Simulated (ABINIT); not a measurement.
KF (Pm-3m), treated twice.

Symmetry: Pm-3m, No. 221, cubic system. Conventional cell: a = 3.259 Å, b = 3.259 Å, c = 3.259 Å, α = 90.00°, β = 90.00°, γ = 90.00°. Nearest to K lie 8 F at 2.82 Å. F has 8 K at 2.82 Å nearest. Farther neighbours and most contacts between anions are not listed.

```
K F
1.0
     3.25895    0.00000    0.00000
     0.00000    3.25895    0.00000
     0.00000    0.00000    3.25895
K F
1 1
Direct
  0.00000 0.00000 0.00000
  0.50000 0.50000 0.50000
```

The cell and positions are those that the Materials Project relaxed with its own functionals (PBE, PBE+U or r2SCAN), kept fixed. This is not the form that KF usually takes at ambient conditions.

The first (ABINIT, G0W0 on LDA, norm-conserving files, 4×4×4 mesh, 40 bands, screening to 106.1 eV, Godby-Needs plasmon pole) moved the gap on the mesh from 5.94 eV to 9.95 eV.

What gap does the second give (ABINIT, evGW0 on LDA, norm-conserving files, 4×4×4 mesh, 40 bands, screening to 106.1 eV, Godby-Needs plasmon pole, carried to self-consistency)?

10.60 eV, that is +0.64 eV from the first. Updating the levels in G widens the gap a little.

The 4×4×4 mesh is coarse for this cell, which bears on the long-range parts of exchange and screening.

Wall times in the study that this comes from, which may hold more runs than are used here (ABINIT, LDA, KF, 2 atoms, cutoff 36 Ha), all on 4 MPI ranks of Arm Neoverse V2, shared host:

| run | k-mesh | bands | screening cutoff | frequencies | runs | wall time |
| --- | --- | --- | --- | --- | --- | --- |
| SCF | 6×6×6 | – | – | – | 1 | 5 s |
| states at fixed density | 4×4×4 | 44 | – | – | 1 | 5.5 s |
| screening | 4×4×4 | 40 | 3.9 Ha | plasmon pole | 1 | 5.5 s |
| G0W0 self-energy | 4×4×4 | 40 | 3.9 Ha | plasmon pole | 1 | 2.7 s |
| evGW0 self-energy, one cycle | 4×4×4 | 40 | 3.9 Ha | plasmon pole | 3 | 18 s each |

Each time is that of one step. Some steps read the files of earlier runs, which need not all be listed here.

[Paths, hosts, dates, memory and timing lines, banners, echoed tables and standing remarks are left out of the program output.]

[Logs are printed without paths, hosts, clocks, repeated set-up lines and the standing remarks that a program may print on its own settings, such as how far it seeks lower states.]

[Runs of the session that timed out or met a known fault of the program may be left out.]

[Hosts, paths, dates, database ids (printed as entryN), source tags and the programs' standing remarks are cut or masked in the printed files.]

[G0W0 gaps are taken among the corrected bands and points alone; a level outside them can change the order at an edge.]

[Where the unnamed code stands beside ABINIT at settings called matched, ABINIT's density can come from a denser mesh and the files from another edition; pairs whose starting gaps differed by over 0.03 eV were left out, so agreement reads better than it is.]
